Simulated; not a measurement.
# Charge state 0 of F_i (9-fold void) in CsAlF4 (P-62m), part 2 of 2

One charge state (0) of a self-interstitial in CsAlF4 (P-62m), run in a cell of 72 host atoms with 1 F put in.

Plane-wave PAW DFT, PBEsol and LDA; relaxation and single points of a defect supercell.

So far. Step 2 (Relaxation, PBEsol): Among the atoms that came to bonding distance: F68–F73 1.96 Å (from 2.76).

### 3. Levels and charges at this geometry

Level of this step: plane-wave PAW DFT, PBEsol; single point of a neutral defect supercell on the structure relaxed with PBEsol.

This run also reports how far each state near the gap is spread, and the spin density at the nuclei.

q0_M1.point/input.yaml

```yaml
crystal:
  checkpoint: "../q0_M1.relax.run"
  host: checkpoint
basis:
  ecutwfc: 420
  xc_grid: 2
hamiltonian:
  xc: pbesol
kpoints:
  mp_grid: { grid: [1, 1, 1], shift: [0.25, 0.25, 0.25] }
magnetization:
  spin_polarized: true
  initial_magnetization: 1
  spin_locking: { lock_magnetization: hard }
scf:
  occupations: { method: fermi_dirac, width: 0.01 }
  max_iter: 100
output:
  forces: true
  eigenvalues: true
  charged_corrections:
    epsilon: [2.16, 2.16, 2.23]
    static_epsilon: [6.67, 6.67, 8.0]
    defect_position: [0.666667, 0.333333, 0.625]
  eigenstates: { localisation: true }
  populations: true
  efg: {}
  band_densities: [{ bands: [v1, v1] }, { bands: [c1, c1] }]
  write_density: true
  write_potential: true
  volumetric_format: npy
  elf: true
checkpoint:
  read: "../q0_M1.relax.run"
  write: "../q0_M1.point.run"
  compress: false
  write_wavefunctions: false
  write_every: 100000
```

Run with:

```bash
$ dft run input.yaml --threads 4 --pin off --max-ram 6594MiB --backend cpu --events-out ev --progress --plain --runs-dir out
```

Numbers of over 12 decimals in the logs are rounded to 6 here.

What it wrote:

```text
[...]
crystal.checkpoint: the structure is that of <dir>, a `relax` run, at its step 16: its result, under pbesol at a charge of 0 e; 73 atoms read, 0 with a starting moment; crystal.structure_sha256 for this input is
Cs: output.efg is read without spin–orbit coupling, which moves field gradients at and beside such atoms by some per cent and up to a factor of two; PAW files take it under magnetization.noncollinear and magnetization.spin_orbit
[...]
Crystal: 73 atoms, lattice volume = 1147.913 Å³
Basis set: ecut = 420 eV, 22453 PW (Γ), exchange–correlation on 128×128×200 points (8 copies of the dense FFT grid, shifted against one another)
Bands: 317, of which v1, the nominal top of the filled ones, is band 244 counted from 1 (243 counted from 0)
Symmetry: 1 space group operations
[...]
k-points: 1
[...]
Starting moments: Σ|m| = 1 μB on 73 of 73 sites; this step starts from the density that it was given
[...]
SCF iter   2: F=-112650.809618 eV  HF=-112650.809618 eV  |F-HF|=1.79e-8  |Δ(HF+E_count)|=   3.93e-9  Δρ=4.10e-7 (↑3.90e-7 ↓4.10e-7)  dr2=1.31e-8  dr2_m=5.53e-11  M=1.000 μB ∫|m|=1.090 μB  ethr=9.05e-12  ⟨swp⟩=6.0  Hψ=2950  notcnv=0
SCF 1 converged in 2 iterations: F = -112650.809618 eV  dr2 = 1.31e-8
[...]
SCF converged after 2 iterations
Magnetization: 1.0000 μB (244.0000 up, 243.0000 down)
Absolute magnetization: 1.0915 μB (∫|ρ↑−ρ↓|, with the PAW one-centre terms)
[...]
Per-site moments (μB) at R_I (Å): [(1.6361874182692339e-6, 1.274001), (3.593963940782065e-6, 1.271952), (5.779246133736786e-7, 1.277901), [... 70 left out ...]
Free energy (F): -112650.809618 eV
[...]
Internal energy: -112650.809618 eV  (E = F + TS)
E sigma→0 (E₀):  -112650.809618 eV
Fermi energy:    2.488421 (↑ 5.799923, ↓ 2.488420) eV
[...]
--- Forces (eV/Å), atoms counted from 1 ---
  atom   1  Cs     0.00206092     0.00155442    -0.00313454
  atom   2  Cs     0.00038322     0.00195064    -0.00247990
  [... 34 atoms left out ...]
  atom  37  Cs     0.00183925     0.00788147    -0.00461946
  atom  38  Cs    -0.00085985     0.00482579    -0.00245564
  atom  39  Cs     0.00047431    -0.00652136    -0.00536650
  [... 5 atoms left out ...]
  atom  45  F     -0.00021634     0.00174260    -0.00093543
  [... 3 atoms left out ...]
  atom  49  F      0.00079578    -0.00169726     0.00006882
  atom  50  F      0.00111091    -0.00272208     0.00333982
  [... 12 atoms left out ...]
  atom  63  F     -0.00143203    -0.00315268     0.00106179
  [... 3 atoms left out ...]
  atom  67  F      0.00075643    -0.00234306    -0.00113016
  atom  68  F      0.00238096    -0.00094907     0.00095259
  [... 4 atoms left out ...]
  atom  73  F     -0.00189040     0.00152434    -0.00218608
  max |Σ_I F_I| component: 2.61e-4 eV/Å
--- PAW observables at the nuclei: V_zz in 10²¹ V/m², potentials from the cell's mean, atoms counted from 1 ---
  [... 72 lines on atoms farther from the defect left out ...]
  atom  37  Cs V_zz =    -6.701387   η = 0.9504   by run symmetry: allowed
            electrostatic potential = -9374.454812 V   contact ρ = 1897981.729441 e/Å³   contact ρ_s (e/Å³): all electrons -0.080187, valence -0.077511
  atom  38  Cs V_zz =    -4.287929   η = 0.7105   by run symmetry: allowed
[...]
atom  39  Cs V_zz =    +5.984292   η = 0.8865   by run symmetry: allowed
[...]
atom  45  F  V_zz =    +5.973733   η = 0.0833   by run symmetry: allowed
[...]
atom  49  F  V_zz =    +5.970890   η = 0.0535   by run symmetry: allowed
[...]
atom  50  F  V_zz =    +6.135310   η = 0.1599   by run symmetry: allowed
[...]
atom  63  F  V_zz =    +5.819983   η = 0.1215   by run symmetry: allowed
[...]
atom  67  F  V_zz =    +5.818831   η = 0.0791   by run symmetry: allowed
[...]
atom  68  F  V_zz =   +14.175099   η = 0.5472   by run symmetry: allowed
[...]
atom  73  F  V_zz =   +33.877514   η = 0.0659   by run symmetry: allowed
[...]
--- Band table (eV) ---
[...]
--- Löwdin populations: 73 sites ---
  site symbol       q [e]    m [muB]
     0     Cs      8.0363    -0.0000
     1     Cs      8.0315    -0.0000
  [... 34 atoms left out ...]
    36     Cs      8.0428    -0.0005
    37     Cs      8.0330     0.0022
    38     Cs      8.0394     0.0001
  [... 5 atoms left out ...]
    44      F      7.5859     0.0010
  [... 3 atoms left out ...]
    48      F      7.5888     0.0005
    49      F      7.5772     0.0066
  [... 12 atoms left out ...]
    62      F      7.5833     0.0001
  [... 3 atoms left out ...]
    66      F      7.5869    -0.0000
    67      F      7.3677     0.3187
  [... 4 atoms left out ...]
    72      F      7.2661     0.6528
  spilling = 0.005087 (of n_electrons = 487.000000)
--- Band densities, each state counted as filled ---
  window                                       electrons  max residual (eV)  cut levels
  bands: [v1, v1]                    1.000000 + 1.000000             1.2e-4           0
  bands: [c1, c1]                    1.000000 + 1.000000             6.8e-5           0
```

Wall time 40 s (4 threads of Arm Neoverse V2, shared host); peak memory 3.5 GiB.

States next to the filling edge at the first k-point, on the run's own zero (eigenstates.tsv). The participation number counts the atoms that a state is spread over, of 73; bands count from 0.

| spin | band | energy (eV) | occupation | participation | largest share on | share |
| --- | --- | --- | --- | --- | --- | --- |
| down | 237 | 1.689 | 1.00 | 11.7 | F35 | 0.19 |
| down | 238 | 1.702 | 1.00 | 27.6 | F67 | 0.07 |
| down | 239 | 1.716 | 1.00 | 28.7 | F31 | 0.07 |
| down | 240 | 1.776 | 1.00 | 5.5 | F73 | 0.40 |
| down | 241 | 1.798 | 1.00 | 4.0 | F50 | 0.38 |
| down | 242 | 1.904 | 1.00 | 3.6 | F73 | 0.41 |
| down | 243 | 3.073 | 0.00 | 2.0 | F73 | 0.63 |
| down | 244 | 9.805 | 0.00 | 56.1 | Cs2 | 0.03 |
| down | 245 | 10.146 | 0.00 | 38.0 | Cs2 | 0.07 |
| down | 246 | 10.237 | 0.00 | 33.1 | Cs56 | 0.06 |
| down | 247 | 10.340 | 0.00 | 17.0 | Cs3 | 0.09 |
| up | 238 | 1.676 | 1.00 | 23.1 | F34 | 0.09 |
| up | 239 | 1.687 | 1.00 | 14.1 | F27 | 0.15 |
| up | 240 | 1.701 | 1.00 | 23.4 | F49 | 0.08 |
| up | 241 | 1.715 | 1.00 | 29.6 | F34 | 0.06 |
| up | 242 | 1.767 | 1.00 | 5.1 | F50 | 0.42 |
| up | 243 | 1.797 | 1.00 | 3.4 | F50 | 0.43 |
| up | 244 | 9.802 | 0.00 | 56.5 | Cs2 | 0.03 |
| up | 245 | 10.144 | 0.00 | 38.6 | Cs2 | 0.07 |
| up | 246 | 10.234 | 0.00 | 32.6 | Cs56 | 0.06 |
| up | 247 | 10.339 | 0.00 | 17.1 | Cs3 | 0.09 |
| up | 248 | 10.392 | 0.00 | 28.7 | Cs2 | 0.08 |

Under PBEsol at one point at (¼, ¼, ¼), the highest filled state is spin down, spread over 4 of 73 atoms, and the lowest empty one, 1.17 eV above it, is spin down, spread over 2 of 73 atoms.

Löwdin populations of the atoms near the centre, and their excess over far atoms of the same element, which can also hold differences between inequivalent host sites (the log counts sites from 0):

| atom | distance from the centre (Å) | electrons | excess |
| --- | --- | --- | --- |
| F73 | 0.98 | 7.266 | -0.260 |
| Cs38 | 2.39 | 8.033 | -0.002 |
| F49 | 2.80 | 7.589 | 0.063 |
| F45 | 2.81 | 7.586 | 0.060 |
| F67 | 2.83 | 7.587 | 0.061 |
| F63 | 2.86 | 7.583 | 0.058 |
| F50 | 2.88 | 7.577 | 0.051 |
| F68 | 2.89 | 7.368 | -0.158 |

The largest moments in the atoms' spheres: F73 0.60, F68 0.30, F62 0.02, F50 0.01, F66 0.00, Cs38 0.00 μB.

Contact couplings A = (2/3) μ0 ge μB gN μN ρs / (2S h), for each element's most abundant magnetic isotope:

| atom | isotope | distance from the centre (Å) | contact spin density (e/Å³) | A (MHz) |
| --- | --- | --- | --- | --- |
| F68 | 19F | 2.89 | 0.858 | 534.8 |
| F73 | 19F | 0.98 | 0.429 | 267.7 |
| F62 | 19F | 5.37 | 0.0459 | 28.6 |
| Cs37 | 133Cs | 2.99 | -0.0802 | -7.0 |
| F50 | 19F | 2.88 | 0.0103 | 6.4 |
| Cs39 | 133Cs | 3.16 | -0.0692 | -6.1 |
| F44 | 19F | 3.73 | -0.00919 | -5.7 |
| Al60 | 27Al | 4.25 | -0.0264 | -4.6 |
| F65 | 19F | 4.58 | -0.00644 | -4.0 |
| Cs38 | 133Cs | 2.39 | 0.0440 | 3.8 |

Spin density in the ab plane at fractional z = 0.625, through the centre, with atoms of Cs and F within 0.45 Å of it.

Values in e/Å³, 13 rows by 16 columns, each cell a mean:
```
0.00 0.00 0.00 0.00 0.00 0.00 0.00 0.00 0.00 0.00 0.00 0.00 0.00 0.00 0.00 0.00
0.00 0.00 0.00 0.00 0.00 0.00 0.00 0.00 0.00 0.00 0.00 0.00 0.00 0.00 0.00 0.00
0.00 0.00 0.00 0.00 0.00 0.00 0.00 0.00 0.00 0.00 0.00 0.00 0.00 0.00 0.00 0.00
0.00 0.00 0.00 0.00 0.00 0.00 0.00 0.00 0.00 0.00 0.00 0.00 0.00 0.00 0.00 0.00
0.00 0.00 0.00 0.00 0.00 0.00 0.00 0.00 0.00 0.00 0.00 0.00 0.00 0.00 0.00 0.00
0.00 0.00 0.00 0.00 0.00 0.00 0.00 0.00 0.00 0.00 0.00 0.00 0.00 0.00 0.00 0.00
0.00 0.00 0.00 0.00 0.00 0.00 0.00 0.00 0.00 0.00 0.00 0.00 0.00 0.00 0.00 0.00
0.00 0.00 0.00 0.00 0.00 0.00 0.00 0.00 0.00 0.00 0.00 0.01 0.01 0.00 0.00 0.00
0.00 0.00 0.00 0.00 0.00 0.00 0.00 0.00 0.00 0.00 0.04 0.24 0.08 0.00 0.00 0.00
0.00 0.00 0.00 0.00 0.00 0.00 0.00 0.00 0.00 0.01 0.10 0.25 0.01 0.00 0.00 0.00
0.00 0.00 0.00 0.00 0.00 0.00 0.00 0.00 0.00 0.00 0.01 0.00 0.00 0.00 0.00 0.00
0.00 0.00 0.00 0.00 0.00 0.00 0.00 0.00 0.00 0.00 0.00 0.00 0.00 0.00 0.00 0.00
0.00 0.00 0.00 0.00 0.00 0.00 0.00 0.00 0.00 0.00 0.00 0.00 0.00 0.00 0.00 0.00
```
Columns run along a (9.4 Å), rows up along b (9.4 Å). Atoms in or near the plane, at fractional coordinates: Cs at (0.02, 0.58), Cs at (0.46, 0.41), Cs at (0.54, 0.95), F at (0.22, 0.00), F at (0.99, 0.22), F at (0.78, 0.78).

Electrostatic potential energy in the ab plane at fractional z = 0.625, through the centre, with atoms of Cs and F within 0.45 Å of it. With pseudopotentials it is smooth inside the atoms' cores, unlike the true potential.

Ten even steps from '0' (-29 eV) to '9' (10 eV), each cell a mean:
```
99981006998523332589999999
99984379997323324799999999
99999999986322237899999999
99999999987433579998314999
99999999998777899981004999
99888999999899999950018999
86667899999999999962389999
42236899999999999999999987
23226899999999999999999863
33237999999998889999999732
33258999999876678999998523
22589999998532358999998522
46899999984222248999998643
89999999852333258999999877
99999999732332479999999999
99999998632223799985799999
77999998743357999831699999
01899999877789999735999982
02999999999999999989999930
17999999999999999999999810
99999999999999998999999965
99999988999998766789999999
99999412899985323589999999
99994001899852222489999999
```
Columns run along a (9.4 Å; values clipped at the 3rd and 97th percentile), rows up along b (9.4 Å). Atoms in or near the plane, at fractional coordinates: Cs at (0.02, 0.58), Cs at (0.46, 0.41), Cs at (0.54, 0.95), F at (0.22, 0.00), F at (0.99, 0.22), F at (0.78, 0.78).

Valence density in the ab plane at fractional z = 0.625, through the centre, with atoms of Cs and F within 0.45 Å of it. It is the smooth field of the valence electrons, not physical close to the nuclei.

Values in units of 1e0 e/Å³, 13 rows by 16 columns, each cell a mean:
```
0.0 0.1 2.0 6.0 1.3 0.1 0.3 1.0 0.4 0.7 0.7 0.1 0.0 0.1 0.0 0.0
0.0 0.1 0.3 0.3 0.1 0.1 0.4 1.0 0.9 0.7 0.2 0.1 0.8 1.2 0.3 0.0
0.0 0.1 0.1 0.0 0.0 0.0 0.2 0.3 0.2 0.1 0.1 1.3 8.8 4.6 0.3 0.0
0.3 0.5 0.3 0.1 0.0 0.0 0.0 0.0 0.0 0.0 0.2 1.6 3.5 0.6 0.1 0.1
0.9 1.0 0.7 0.1 0.0 0.0 0.0 0.0 0.0 0.0 0.1 0.2 0.1 0.0 0.1 0.7
0.4 0.9 0.4 0.0 0.0 0.0 0.0 0.2 0.3 0.3 0.1 0.0 0.0 0.1 0.5 1.0
0.9 0.4 0.1 0.0 0.0 0.1 0.5 0.9 1.0 0.7 0.1 0.0 0.0 0.1 0.5 1.0
0.1 0.0 0.0 0.0 0.0 0.4 1.0 0.3 0.9 0.5 0.1 0.1 0.2 0.1 0.2 0.2
0.4 0.2 0.1 0.0 0.1 0.6 1.0 0.9 0.6 0.1 0.1 1.0 1.2 0.2 0.0 0.1
5.8 0.9 0.1 0.0 0.1 0.2 0.4 0.2 0.1 0.1 0.4 1.7 0.8 0.1 0.2 3.1
4.0 0.3 0.0 0.0 0.0 0.1 0.0 0.0 0.0 0.1 0.2 0.2 0.1 0.1 0.9 6.6
0.2 0.0 0.0 0.3 0.6 0.2 0.0 0.0 0.2 0.3 0.3 0.1 0.0 0.1 0.3 0.5
0.0 0.0 0.7 6.6 4.5 0.3 0.1 0.4 0.9 1.0 0.9 0.2 0.0 0.0 0.0 0.0
```
Columns run along a (9.4 Å), rows up along b (9.4 Å). Atoms in or near the plane, at fractional coordinates: Cs at (0.02, 0.58), Cs at (0.46, 0.41), Cs at (0.54, 0.95), F at (0.22, 0.00), F at (0.99, 0.22), F at (0.78, 0.78).

### 4. Single point, LDA

LDA on the same structure is run to see how far the result rests on the functional, though not on the errors that semilocal functionals share.

q0_M1.lda/input.yaml

```yaml
crystal:
  checkpoint: "../q0_M1.relax.run"
  host: checkpoint
basis:
  ecutwfc: 420
  xc_grid: 2
hamiltonian:
  xc: lda
kpoints:
  mp_grid: { grid: [1, 1, 1], shift: [0.25, 0.25, 0.25] }
magnetization:
  spin_polarized: true
  initial_magnetization: 1
  spin_locking: { lock_magnetization: hard }
scf:
  occupations: { method: fermi_dirac, width: 0.01 }
  max_iter: 100
output:
  forces: true
  eigenvalues: true
  charged_corrections:
    epsilon: [2.16, 2.16, 2.23]
    static_epsilon: [6.67, 6.67, 8.0]
    defect_position: [0.666667, 0.333333, 0.625]
checkpoint:
  write: "../q0_M1.lda.run"
  compress: false
  write_wavefunctions: false
  write_every: 100000
```

What it wrote:

```text
[...]
Crystal: 73 atoms, lattice volume = 1147.913 Å³
Basis set: ecut = 420 eV, 22453 PW (Γ), exchange–correlation on 128×128×200 points (8 copies of the dense FFT grid, shifted against one another)
Bands: 317, of which v1, the nominal top of the filled ones, is band 244 counted from 1 (243 counted from 0)
Symmetry: 1 space group operations
[...]
k-points: 1
[...]
Starting moments: Σ|m| = 1 μB on 2 of 73 sites
[...]
SCF iter   1: F=—  HF=-111271.100945 eV  |F-HF|=—  |Δ(HF+E_count)|=         —  Δρ=3.90e-2 (↑3.72e-2 ↓3.90e-2)  dr2=1.44e2  dr2_m=4.20e-1  M=1.000 μB ∫|m|=1.109 μB  β_m=0.30  ethr=3.10e-3  ⟨swp⟩=6.0  Hψ=2760  notcnv=0  defer=104
[...]
E sigma→0 (E₀):  -111216.368000 eV
Fermi energy:    2.117832 (↑ 5.388632, ↓ 2.117832) eV
[...]
--- Forces (eV/Å), atoms counted from 1 ---
  atom   1  Cs    -0.00158054     0.01271384     0.00006928
  atom   2  Cs    -0.00320431    -0.00735248     0.00192071
  [... 34 atoms left out ...]
  atom  37  Cs    -0.02803752    -0.02274840    -0.00393746
  atom  38  Cs     0.07517170    -0.02880843     0.00114998
  atom  39  Cs     0.00245601     0.03365411     0.00024599
  [... 5 atoms left out ...]
  atom  45  F     -0.22188322    -0.20952960     0.00905078
  [... 3 atoms left out ...]
  atom  49  F     -0.09548251     0.28799655     0.00926941
  atom  50  F      0.29370977    -0.06820445     0.01696201
  [... 12 atoms left out ...]
  atom  63  F     -0.21050938    -0.20706672    -0.02080054
  [... 3 atoms left out ...]
  atom  67  F     -0.09462003     0.27548357    -0.01630604
  atom  68  F      0.14834738    -0.03821827    -0.10660606
  [... 4 atoms left out ...]
  atom  73  F      0.12430324    -0.02845690     0.09935641
  max |Σ_I F_I| component: 2.39e-5 eV/Å
--- Band table (eV) ---
[...]
[key lines of the parts left out:]
SCF converged after 14 iterations
Magnetization: 1.0000 μB (244.0000 up, 243.0000 down)
Free energy (F): -111216.368000 eV
```

The job ended after 72 s (4 threads; peak memory 3.5 GiB; 4.8 min of CPU time).

Under LDA at one point at (¼, ¼, ¼) the largest force component on this structure is 0.31 eV/Å, so it isn't at rest in these settings. Filled and empty levels lie 0.94 eV apart, against 1.17 eV under PBEsol at the same k-points.

The largest moments in the atoms' spheres: F73 0.59, F68 0.31, F62 0.02, F50 0.01, F66 0.00, Cs38 0.00 μB.

From the caveats of place-levels on the PBEsol run of this state at one point at (¼, ¼, ¼), each cut to its opening words:

- charge 0 (1 μB): flagged: stability check not made

### 5. Summary of results

| Property | Result |
| --- | --- |
| charge | 0 |
| total moment | 1.00 μB, locked in the input |
| energy gained in the first finished relaxation of this state as set up | 1.81 eV, from the start as set up |
| largest displacement from the places given at the start (PBEsol) | 0.98 Å |
| neighbours of F73 (PBEsol) | F 1.96, F 2.82, Cs 2.82, Cs 2.83, F 2.89, F 2.95, F 3.01 Å |
| highest filled state at the first k-point | spin down, spread over 4 of 73 atoms |
| lowest empty state at the first k-point | 1.17 eV above it, spin down, spread over 2 of 73 atoms |
| largest moment in an atom's sphere | 0.60 μB on F73 |
| largest contact hyperfine coupling | 535 MHz (19F, F68) |
| largest moment in an atom's sphere | 0.59 μB on F73 |

What this shows: At charge 0 the cell relaxes by 1.81 eV from its start (a figure that depends in part on that start) in its first finished relaxation; after the last one (PBEsol) atoms stand up to 0.98 Å from the places given at the start; at the first k-point the highest filled state is spread over 4 of 73 atoms and the lowest empty one lies 1.17 eV above it. place-levels (PBEsol) holds charge 0 at 1 μB, and puts (+1/0) at -0.38 eV (with band filling) and (0/−1) at 1.58 eV above the valence top, with a gap of 7.19 eV. The energy fell by 1.805 eV from the randomly displaced start; against the sites as typed, F73 ends farthest off, by 0.98 Å, once the mean shift is taken out. F73 ends 0.98 Å from where it was put, so the defect's name tells the start alone. What this leaves open: one k-point off the zone centre stands for the whole zone; PBEsol makes the gap too small and tends to spread out bound carriers; spin–orbit coupling, which can matter with heavy atoms, is left out.

[Logs are printed without paths, hosts, clocks, repeated set-up lines and the standing remarks that a program may print on its own settings, such as how far it seeks lower states.]

[Hosts, paths, dates, database ids (printed as entryN), source tags and the programs' standing remarks are cut or masked in the printed files.]

[A defect's name tells the site on which it was built; relaxed atoms can leave that site.]

[For some hosts the program warned that the k-mesh of the response run may be too coarse for force constants and the static dielectric constant; such warnings are not shown here.]
